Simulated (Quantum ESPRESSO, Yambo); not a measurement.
Mg2Si (Fm-3m), treated twice.

It takes space group Fm-3m (No. 225, cubic). Conventional cell: a = 6.350 Å, b = 6.350 Å, c = 6.350 Å, α = 90.00°, β = 90.00°, γ = 90.00°. Mg has 4 Si at 2.75 Å nearest. Nearest to Si lie 8 Mg at 2.75 Å. Farther neighbours are not listed.

```cif
data_structure
_symmetry_space_group_name_H-M 'P 1'
_symmetry_Int_Tables_number 1
_cell_length_a 4.4901
_cell_length_b 4.4901
_cell_length_c 4.4901
_cell_angle_alpha 60.000
_cell_angle_beta 60.000
_cell_angle_gamma 60.000
_cell_volume 64.01
loop_
_atom_site_label
_atom_site_type_symbol
_atom_site_fract_x
_atom_site_fract_y
_atom_site_fract_z
_atom_site_occupancy
Mg1 Mg 0.25000 0.25000 0.25000 1
Mg2 Mg 0.75000 0.75000 0.75000 1
Si3 Si 0.00000 0.00000 0.00000 1
```

The cell and positions come from the Crystallography Open Database and are kept as given unless a step says otherwise.

The first (Yambo, G0W0 on PBE, norm-conserving files, 4×4×4 mesh, 106 bands, screening to 122.5 eV, Godby-Needs plasmon pole) moved the gap on the mesh from 0.20 eV to 0.61 eV.

Question: What gap does the second give (Yambo, evGW on PBE, norm-conserving files, 4×4×4 mesh, 106 bands, screening to 122.5 eV, Godby-Needs plasmon pole, carried to self-consistency)?

0.72 eV, that is +0.11 eV from the first. Updating W too weakens the screening and widens the gap further.

The 4×4×4 mesh is coarse for this cell, which bears on the long-range parts of exchange and screening.

Measured cost of this study's runs, whether or not they are used above (PBE, Mg2Si, 3 atoms, cutoff 76 Ry), all on 8 MPI ranks of Arm Neoverse V2, shared host:

| program | run | k-mesh | bands | runs | wall time |
| --- | --- | --- | --- | --- | --- |
| Quantum ESPRESSO's pw.x | SCF | 6×6×6 | – | 1 | 3.4 s |
| Quantum ESPRESSO's pw.x | states at fixed density | 4×4×4 | 106 | 1 | 4 s |

Each time is that of one step. Some steps read the files of earlier runs, which need not all be listed here.

[Paths, hosts, dates, memory and timing lines, banners, echoed tables and standing remarks are left out of the program output.]

[Logs are printed without paths, hosts, clocks, repeated set-up lines and the standing remarks that a program may print on its own settings, such as how far it seeks lower states.]

[Runs of the session that timed out or met a known fault of the program may be left out.]

[Hosts, paths, dates, database ids (printed as entryN), source tags and the programs' standing remarks are cut or masked in the printed files.]

[This study's Quantum ESPRESSO runs used version 7.5.]
